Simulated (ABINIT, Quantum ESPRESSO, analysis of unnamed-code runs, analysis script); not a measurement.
**Li_i (8-fold void) in Li2O (Fm-3m): levels and formation energies (Quantum ESPRESSO)**

Aim: transition levels and formation energies of Li_i (8-fold void) in Li2O (Fm-3m), from a cell of 81 host atoms with 1 Li put in.

Method: Quantum ESPRESSO plane-wave DFT, PBEsol, GBRV 1.5 PBEsol potentials, in Quantum ESPRESSO 7.5.

### Step 1. The starting structure

The cell holds 82 atoms: 55 Li and 27 O. Its edges and angles: a = 9.719 Å, b = 9.719 Å, c = 9.719 Å, α = 60.0°, β = 60.0°, γ = 60.0°. It derives from Li2O (space group Fm-3m). Nearest the centre at fractional (0.167, 0.833, 0.833): Li82 at 0.00 Å, Li16 at 1.98 Å, Li22 at 1.98 Å, Li26 at 1.98 Å, Li53 at 1.98 Å, Li25 at 1.98 Å, Li8 at 1.98 Å, Li20 at 1.98 Å.

As a file:

```
CELL_PARAMETERS angstrom
0.00000 6.87259 6.87259
6.87259 0.00000 6.87259
6.87259 6.87259 0.00000
ATOMIC_POSITIONS crystal
Li 0.25000 0.25000 0.25000
Li 0.08333 0.08333 0.08333
O 0.00000 0.00000 0.00000
Li 0.25000 0.25000 0.58333
Li 0.08333 0.08333 0.41667
O 0.00000 0.00000 0.33333
Li 0.25000 0.25000 0.91667
Li 0.08333 0.08333 0.75000
O 0.00000 0.00000 0.66667
Li 0.25000 0.58333 0.25000
Li 0.08333 0.41667 0.08333
O 0.00000 0.33333 0.00000
Li 0.25000 0.58333 0.58333
Li 0.08333 0.41667 0.41667
O 0.00000 0.33333 0.33333
Li 0.25000 0.58333 0.91667
Li 0.08333 0.41667 0.75000
O 0.00000 0.33333 0.66667
Li 0.25000 0.91667 0.25000
Li 0.08333 0.75000 0.08333
O 0.00000 0.66667 0.00000
Li 0.25000 0.91667 0.58333
Li 0.08333 0.75000 0.41667
O 0.00000 0.66667 0.33333
Li 0.25000 0.91667 0.91667
Li 0.08333 0.75000 0.75000
O 0.00000 0.66667 0.66667
Li 0.58333 0.25000 0.25000
Li 0.41667 0.08333 0.08333
O 0.33333 0.00000 0.00000
Li 0.58333 0.25000 0.58333
Li 0.41667 0.08333 0.41667
O 0.33333 0.00000 0.33333
Li 0.58333 0.25000 0.91667
Li 0.41667 0.08333 0.75000
O 0.33333 0.00000 0.66667
Li 0.58333 0.58333 0.25000
Li 0.41667 0.41667 0.08333
O 0.33333 0.33333 0.00000
Li 0.58333 0.58333 0.58333
Li 0.41667 0.41667 0.41667
O 0.33333 0.33333 0.33333
Li 0.58333 0.58333 0.91667
Li 0.41667 0.41667 0.75000
O 0.33333 0.33333 0.66667
Li 0.58333 0.91667 0.25000
Li 0.41667 0.75000 0.08333
O 0.33333 0.66667 0.00000
Li 0.58333 0.91667 0.58333
Li 0.41667 0.75000 0.41667
O 0.33333 0.66667 0.33333
Li 0.58333 0.91667 0.91667
Li 0.41667 0.75000 0.75000
O 0.33333 0.66667 0.66667
Li 0.91667 0.25000 0.25000
Li 0.75000 0.08333 0.08333
O 0.66667 0.00000 0.00000
Li 0.91667 0.25000 0.58333
Li 0.75000 0.08333 0.41667
O 0.66667 0.00000 0.33333
Li 0.91667 0.25000 0.91667
Li 0.75000 0.08333 0.75000
O 0.66667 0.00000 0.66667
Li 0.91667 0.58333 0.25000
Li 0.75000 0.41667 0.08333
O 0.66667 0.33333 0.00000
Li 0.91667 0.58333 0.58333
Li 0.75000 0.41667 0.41667
O 0.66667 0.33333 0.33333
Li 0.91667 0.58333 0.91667
Li 0.75000 0.41667 0.75000
O 0.66667 0.33333 0.66667
Li 0.91667 0.91667 0.25000
Li 0.75000 0.75000 0.08333
O 0.66667 0.66667 0.00000
Li 0.91667 0.91667 0.58333
Li 0.75000 0.75000 0.41667
O 0.66667 0.66667 0.33333
Li 0.91667 0.91667 0.91667
Li 0.75000 0.75000 0.75000
O 0.66667 0.66667 0.66667
Li 0.16667 0.83333 0.83333
```

Known beforehand: the electronic dielectric constant, 2.94, and the static one, 7.43, from a response run on this crystal (DFPT, PBEsol, ph.x of Quantum ESPRESSO) at that run's own cell.

The cell's shortest repeat is 9.7 Å.

### Step 2. Quantum ESPRESSO: the charge states

Each charge needs its own total energy at its own relaxed structure. The first state starts from small random displacements of the atoms near the defect, and the others from the structure of a charge already relaxed. A uniform background keeps charged cells neutral.

Method: Quantum ESPRESSO plane-wave DFT, PBEsol, GBRV 1.5 PBEsol potentials. One state in full; the table below says how the others differ.

File pw.in:

```
&CONTROL
  calculation = 'relax'
  prefix = 'pwscf'
  outdir = './tmp'
  pseudo_dir = './pseudo'
  tprnfor = .true.
  disk_io = 'low'
  nstep = 70
  forc_conv_thr = 0.00078
  etot_conv_thr = 0.0001
/
&SYSTEM
  ibrav = 0
  nat = 82
  ntyp = 2
  ecutwfc = 40
  ecutrho = 324
  nbnd = 168
  occupations = 'smearing'
  smearing = 'fd'
  degauss = 0.00073499
  tot_charge = -1
  nosym = .true.
/
&ELECTRONS
  conv_thr = 8d-08
  electron_maxstep = 100
  mixing_beta = 0.5
/
&IONS
  ion_dynamics = 'bfgs'
/
ATOMIC_SPECIES
Li     6.9400 li_pbesol_v1.4.uspp.F.UPF
O     15.9990 o_pbesol_v1.2.uspp.F.UPF
CELL_PARAMETERS angstrom
   0.0000000000    6.8725859232    6.8725859232
   6.8725859232    0.0000000000    6.8725859232
   6.8725859232    6.8725859232    0.0000000000
ATOMIC_POSITIONS crystal
Li     0.2500000000    0.2500000000    0.2500000000
Li     0.0833333333    0.0833333333    0.0833333333
O     -0.0023595394    0.0010680967   -0.0041180774
[... 4 atom lines left out ...]
Li     0.0790976244    0.0888335559    0.7479647907
[... 7 atom lines left out ...]
Li     0.2528101431    0.5875186975    0.9119346141
[... 3 atom lines left out ...]
Li     0.0804659833    0.7493387056    0.0807361733
[... 1 atom line left out ...]
Li     0.2488730959    0.9155710585    0.5795461368
[... 2 atom lines left out ...]
Li     0.2500082518    0.9125002756    0.9224149176
Li     0.0837307133    0.7556049076    0.7457059721
[... 21 atom lines left out ...]
O      0.3276129858    0.6660886220    0.0030107349
[... 4 atom lines left out ...]
Li     0.4140525167    0.7488531043    0.7475384125
O      0.3290983752    0.6722929346    0.6670600697
[... 24 atom lines left out ...]
Li     0.9175348744    0.9146798480    0.9123473018
[... 2 atom lines left out ...]
Li     0.1680359701    0.8378794541    0.8329139177
K_POINTS crystal
1
0.25 0.25 0.25 1.0
```

File pp_potential.in:

```
&INPUTPP
  prefix = 'pwscf'
  outdir = './tmp'
  filplot = 'potential.dat'
  plot_num = 11
/
&PLOT
  nfile = 1
  filepp(1) = 'potential.dat'
  iflag = 3
  output_format = 6
  fileout = 'potential.cube'
/
```

On the command line:

```console
> OMP_NUM_THREADS=1 mpirun -n 8 pw.x -in pw.in > pw.out
> OMP_NUM_THREADS=1 mpirun -n 8 pp.x -in pp_potential.in > pp_potential.out
```

The log of the run:

```text
[shortened: banners, details of potentials and solvers, and blank lines are left out]
     one sub-group per band group will be used
     scalapack distributed-memory algorithm (size of sub-group:  2*  2 procs)
     bravais-lattice index     =            0
     lattice parameter (alat)  =      18.3668  a.u.
     unit-cell volume          =    4381.1400 (a.u.)^3
     number of atoms/cell      =           82
     number of atomic types    =            2
     number of electrons       =       328.00
     number of Kohn-Sham states=          168
     kinetic-energy cutoff     =      40.0000  Ry
     charge density cutoff     =     324.0000  Ry
     scf convergence threshold =      8.0E-08
     mixing beta               =       0.5000
     number of iterations used =            8  plain     mixing
     energy convergence thresh.=      1.0E-04
     force convergence thresh. =      7.8E-04
     Exchange-correlation= SLA  PW   PSX  PSC
                           (   1   4  10   8   0   0   0)
     nstep                     =           70
     crystal axes: (cart. coord. in units of alat)
               a(1) = (   0.000000   0.707107   0.707107 )
               a(2) = (   0.707107   0.000000   0.707107 )
               a(3) = (   0.707107   0.707107   0.000000 )
     PseudoPot. # 1 for Li read from file:
     li_pbesol_v1.4.uspp.F.UPF
     Pseudo is Ultrasoft, Zval =  3.0
     PseudoPot. # 2 for O  read from file:
     o_pbesol_v1.2.uspp.F.UPF
     Pseudo is Ultrasoft + core correction, Zval =  6.0
[...]
atomic species   valence    mass     pseudopotential
     Li                3.00     6.94000     Li( 1.00)
[...]
Total force =     0.005146     Total SCF correction =     0.000031
[...]
number of scf cycles    =  14
     number of bfgs steps    =  13
     energy             old  =   -1666.7612883609 Ry
     energy             new  =   -1666.7613546944 Ry
     CASE: energy            _new < energy            _old
     new trust radius        =       0.0099963592 bohr
[...]
ATOMIC_POSITIONS (crystal)
Li               0.2487403164        0.2487965124        0.2524018795
[...]
Self-consistent Calculation
     iteration #  1     ecut=    40.00 Ry     beta= 0.50
     total energy              =   -1666.76140782 Ry
     estimated scf accuracy    <       0.00007709 Ry
     iteration #  2     ecut=    40.00 Ry     beta= 0.50
[...]
total energy              =   -1666.76141930 Ry
     estimated scf accuracy    <          4.4E-09 Ry
     iteration #  9     ecut=    40.00 Ry     beta= 0.50
[...]
k = 0.1768 0.1768 0.1768 ( 18717 PWs)   bands (ev):
   -40.8899 -39.3898 -39.3625 -39.3582 -39.3554 -39.3452 -39.3416 -39.2896
[...]
the Fermi energy is     8.2994 ev
!    total energy              =   -1666.76141930 Ry
     estimated scf accuracy    <          6.5E-10 Ry
[...]
convergence has been achieved in   9 iterations
     Forces acting on atoms (cartesian axes, Ry/au):
     atom    1 type  1   force =    -0.00008332    0.00016920   -0.00005976
[...]
Total force =     0.003680     Total SCF correction =     0.000035
[...]
bfgs converged in  15 scf cycles and  14 bfgs steps
[...]
End of BFGS Geometry Optimization
     Final energy             =   -1666.7614192965 Ry
[...]
ATOMIC_POSITIONS (crystal)
Li               0.2487403164        0.2487965124        0.2524018795
[...]
JOB DONE.
```

Run time: 7.5 min. Hardware: 8 MPI ranks of Arm Neoverse V2, shared host; peak memory 2 GiB.

The runs, on 8 MPI ranks of Arm Neoverse V2, shared host:

| charge | moment held (μB) | k-points | occupations | outcome | force calls | largest force component (eV/Å) | time |
| --- | --- | --- | --- | --- | --- | --- | --- |
| −1 | no spin | one point at (¼, ¼, ¼) | fixed | not converged | - | - | 3.3 min |
| −1 | no spin | one point at (¼, ¼, ¼) | 0.01 eV wide | converged | 15 | 0.019 | 7.5 min |
| +1 | no spin | one point at (¼, ¼, ¼) | fixed | converged | 8 | 0.016 | 3.1 min |
| 0 | 1 | one point at (¼, ¼, ¼) | fixed | converged | 6 | 0.013 | 5.3 min |

### Step 3. Corrections and levels

A charged cell interacts with its periodic copies and the background. The energy of a point charge, screened by the host's static dielectric constant, removes the leading part. The potential at far atoms (Gaussian weight of 0.7 Å), less the host's and less the model's, gives a shift, which enters times the charge.

The host is the defect-free supercell at the same k-points; band edges come from the unit cell, dense mesh. Chemical potentials: Li (bcc) and O (O2 molecule), in the same program.

Quantum ESPRESSO, by state, in eV:

| charge | moment (μB) | energy over the host, electrons at the valence top | point-charge term | shift at far sites | its spread | correction |
| --- | --- | --- | --- | --- | --- | --- |
| −1 | 0 | -186.292 | 0.323 | 0.207 | 0.051 | 0.116 |
| +1 | 0 | -197.334 | 0.323 | 0.017 | 0.040 | 0.341 |
| 0 | 1 | -191.820 | 0.000 | 0.114 | 0.036 | 0.000 |

Potentials at atomic sites for charge −1, some of the atoms:

| atom | distance from the model charge, at the starting site (Å) | potential less the host's (eV) | point-charge model (eV) |
| --- | --- | --- | --- |
| Li26 | 2.123 | -0.230 | 0.295 |
| Li79 | 2.132 | -0.187 | 0.291 |
| O3 | 2.192 | -0.022 | 0.267 |
| Li56 | 3.809 | 0.078 | -0.049 |
| Li73 | 3.812 | 0.089 | -0.049 |
| Li74 | 3.816 | 0.093 | -0.049 |
| Li11 | 3.818 | 0.054 | -0.050 |
| Li61 | 3.819 | 0.051 | -0.050 |
| O39 | 4.001 | 0.005 | -0.061 |
| O18 | 4.008 | 0.000 | -0.061 |
| Li14 | 4.973 | 0.152 | -0.090 |
| Li7 | 4.992 | 0.112 | -0.090 |
| O66 | 5.102 | 0.068 | -0.103 |
| O75 | 5.120 | 0.180 | -0.103 |
| Li41 | 5.945 | 0.087 | -0.134 |
| Li37 | 5.949 | 0.085 | -0.134 |
| O69 | 6.869 | -0.020 | -0.154 |

Levels between the charges obtained, the lowest state of each, in eV from the valence top:

| level | corrected | uncorrected |
| --- | --- | --- |
| (+1/0) | 5.173 | 5.514 |
| (0/−1) | 5.645 | 5.528 |

Limit set by the element alone; other compounds of these elements are not counted. Chemical potentials from the elements' reference states: Li 0.00 eV, O -5.64 eV. Formation energies (Li-rich), with the Fermi level at the valence top and at the conduction bottom (gap 4.89 eV):

| charge | at valence top (eV) | at conduction bottom (eV) | correction included (eV) |
| --- | --- | --- | --- |
| +1 | -1.48 | 3.41 | 0.34 |
| 0 | 3.70 | 3.70 | 0.00 |
| −1 | 9.34 | 4.45 | 0.12 |

Fermi level (eV), lowest formation energy (eV) and a bar from the least value:
```
     0.00      -1.48 
     0.44      -1.03 ###
     0.89      -0.59 #####
     1.33      -0.14 ########
     1.78       0.30 ###########
     2.22       0.75 ##############
     2.67       1.19 ################
     3.11       1.64 ###################
     3.56       2.08 ######################
     4.00       2.53 #########################
     4.45       2.97 ###########################
     4.89       3.41 ##############################
```

Limit set by the element alone; other compounds of these elements are not counted. Chemical potentials from the elements' reference states: O 0.00 eV, Li -2.82 eV. Formation energies (O-rich), with the Fermi level at the valence top and at the conduction bottom (gap 4.89 eV):

| charge | at valence top (eV) | at conduction bottom (eV) | correction included (eV) |
| --- | --- | --- | --- |
| +1 | 1.34 | 6.23 | 0.34 |
| 0 | 6.52 | 6.52 | 0.00 |
| −1 | 12.16 | 7.27 | 0.12 |

```csv
Fermi level (eV),lowest formation energy (eV)
0.00,1.34
0.44,1.79
0.89,2.23
1.33,2.68
1.78,3.12
2.22,3.57
2.67,4.01
3.11,4.46
3.56,4.90
4.00,5.35
4.45,5.79
4.89,6.23
```

### Step 4. Results

| Property | Result |
| --- | --- |
| gap of the host | 4.89 eV |
| formation energy at charge plus 1, Fermi level at the valence top, the exchanged atoms from their elements | -1.48 eV |

In words: With Quantum ESPRESSO, Li_i (8-fold void) has no stable level inside the gap between charges −1 and +1 (the lowest state changes at (+1/0) 5.17 and (0/−1) 5.64 eV), in a gap of 4.89 eV. The largest correction, 0.341 eV at charge +1, is 0.323 eV from the point charge and 0.017 eV from the shift. Of the steps between neighbouring charges, (+1/0) (5.17 eV) and (0/−1) (5.64 eV) lie outside the gap. Where such a step puts a carrier into a host band, it costs more at these k-points than at the band edge (no band-filling term is applied), and its value means little; where the carrier stays bound, the too small gap or a large relaxation puts the step outside. At charge 0 the farther half of the atoms holds 51 % of the site moments, so the unpaired carrier is spread over the cell. At charge −1 and 0 the highest filled level, taken at these k-points, reaches the height of the host's conduction bottom or passes it, so a bound state there is at best a resonance with the band. Under Li-rich conditions the lowest formation energy of the charges run is negative for Fermi levels from 0.00 to 1.48 eV. Where the chemical potentials rest on the O2 molecule, as in the limit rich in that element, it is taken at 0 K, with no correction of the binding and no zero-point energy. Keep in mind: one k-point off the zone centre stands for the whole zone; PBEsol makes the gap too small and tends to spread out bound carriers.

[Logs are printed without paths, hosts, clocks, repeated set-up lines and the standing remarks that a program may print on its own settings, such as how far it seeks lower states.]

[Hosts, paths, dates, database ids (printed as entryN), source tags and the programs' standing remarks are cut or masked in the printed files.]

[Where a table of states has a column of steps, it counts the stored structures, which are thinned; the runs took as many ionic steps or more.]

[For some hosts the program warned that the k-mesh of the response run may be too coarse for force constants and the static dielectric constant; such warnings are not shown here.]
